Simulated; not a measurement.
## CaSe (Fm-3m): refractive index against wavelength

The refractive index of CaSe (Fm-3m) below the direct gap (2.96 eV on the mesh) is read from one computed spectrum, n = √(Re ε).

It takes space group Fm-3m (No. 225, cubic). Conventional cell: a = 5.912 Å, b = 5.912 Å, c = 5.912 Å, α = 90.00°, β = 90.00°, γ = 90.00°. Se on site b is surrounded by 6 Ca at 2.96 Å. Ca on site a has 6 Se at 2.96 Å as nearest neighbours.

Method: PBE, independent particles, k-mesh 8×8×8 with interpolation inside its cells, Gaussian parameter 0.15 eV.

Launch of the response step: `dft run input.yaml --threads 4 --pin off --max-ram 8192MiB --backend cpu --events-out ev --progress --plain --runs-dir out`. The run took 2 s, on 4 threads of AMD EPYC 9R45 (Zen 5), with other jobs on the host.

| wavelength (nm) | photon energy E (eV) | n |
| --- | --- | --- |
| 2000 | 0.620 | 2.4939 |
| 1550 | 0.800 | 2.5043 |
| 1310 | 0.946 | 2.5151 |
| 1064 | 1.165 | 2.5353 |
| 850 | 1.459 | 2.5712 |
| 700 | 1.771 | 2.6235 |
| 633 | 1.959 | ? |

In the single-oscillator model n² − 1 = E₀E_d/(E₀² − E²), so 1/(n² − 1) = E₀/E_d − E²/(E₀E_d) is linear in E².

Working, on the rows shown:

| x = E² (eV²) | y = 1/(n² − 1) |
| --- | --- |
| 0.384302 | 0.191588 |
| 0.639837 | 0.189699 |
| 0.895757 | 0.187768 |
| 1.35784 | 0.184239 |
| 2.12762 | 0.178219 |
| 3.13716 | 0.169988 |

Means: x̄ = 1.4238, ȳ = 0.18358. Σ(x − x̄)(y − ȳ) = -0.04244, Σ(x − x̄)² = 5.409. Slope = -0.04244 / 5.409 = -0.007845; intercept = ȳ − slope · x̄ = 0.19475. Turned back into n, the line misses the rows shown by at most 0.001.

Problem. Predict the last column of the withheld row from the fit.

Solution. At x = 3.8364 the line gives y = 0.16466, that is 2.6596. The run gave 2.6640, so the extrapolation is off by 0.0044, 3 % of the range in the table.

Refitted with all rows, the slope is -0.007972 and the intercept 0.19489. These give E₀ = √(intercept/−slope) = 4.94 eV and E_d = E₀/intercept = 25.4 eV; E₀ is 1.7 times the direct gap. The electronic limit at long wavelengths, without lattice vibrations, is n = √(1 + 1/intercept) = 2.476. The cell comes from an older database entry, whose edges can be off by a per cent or so. Excitons are left out and so are local fields; PBE gaps are as a rule too small. Spin-orbit coupling is left out.
